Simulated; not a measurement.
## P2_1/m (COD entry) CsBC2F8, displaced supercell (96 atoms): a reference run and its variants

The cell holds 96 atoms: 8 Cs, 8 B, 16 C and 64 F. Cell: a = 11.916 Å, b = 15.256 Å, c = 8.300 Å, α = 90.0°, β = 100.5°, γ = 90.0°. It derives from CsBC2F8 (P2_1/m, COD entry), repeated 2×2×1. P2_1/m (COD entry) CsBC2F8 (cell 5.958, 7.628, 8.3, 90, 100.5, 90), 2 x 2 x 1 conventional cells; every coordinate displaced by a Gaussian of 0.05 Å.

Geometry: as in the input.

Reference run: Kohn-Sham DFT, PBE, PAW (set soft_2), plane waves, cutoff 420 eV, k-mesh 1×1×2, fermi-dirac smearing of 0.05 eV.

- r.m.s. force component: 2.114 eV/Å
- pressure: 5.926 GPa
- gap (highest filled to lowest empty level): 5.805 eV
- SCF cycles: 9
- time: 11 s on 8 threads of AMD EPYC 9R45, shared host

Variants, in no order:
A. own harder PAW set (1050 eV)
B. Γ point alone
C. functional PBEsol
D. hamiltonian.dispersion = "d3bjatm", scf.occupations.method = "gaussian" and scf.occupations.width = 0.005

**Question.** Rank the variants by how far their forces lie from the reference's, least first.

D, B, A, C.

```csv
variant,"Δ force, r.m.s. (meV/Å)",share of r.m.s. force (%)
"D. hamiltonian.dispersion = "d3bjatm", scf.occupations.method = "gaussian" and scf.occupations.width = 0.005",2.28,0.108
B. Γ point alone,3.66,0.173
A. own harder PAW set (1050 eV),18.0,0.851
C. functional PBEsol,187,8.82
```

[Logs are printed without paths, hosts, clocks, repeated set-up lines and the standing remarks that a program may print on its own settings, such as how far it seeks lower states.]

[Hosts, paths, dates, database ids (printed as entryN), source tags and the programs' standing remarks are cut or masked in the printed files.]
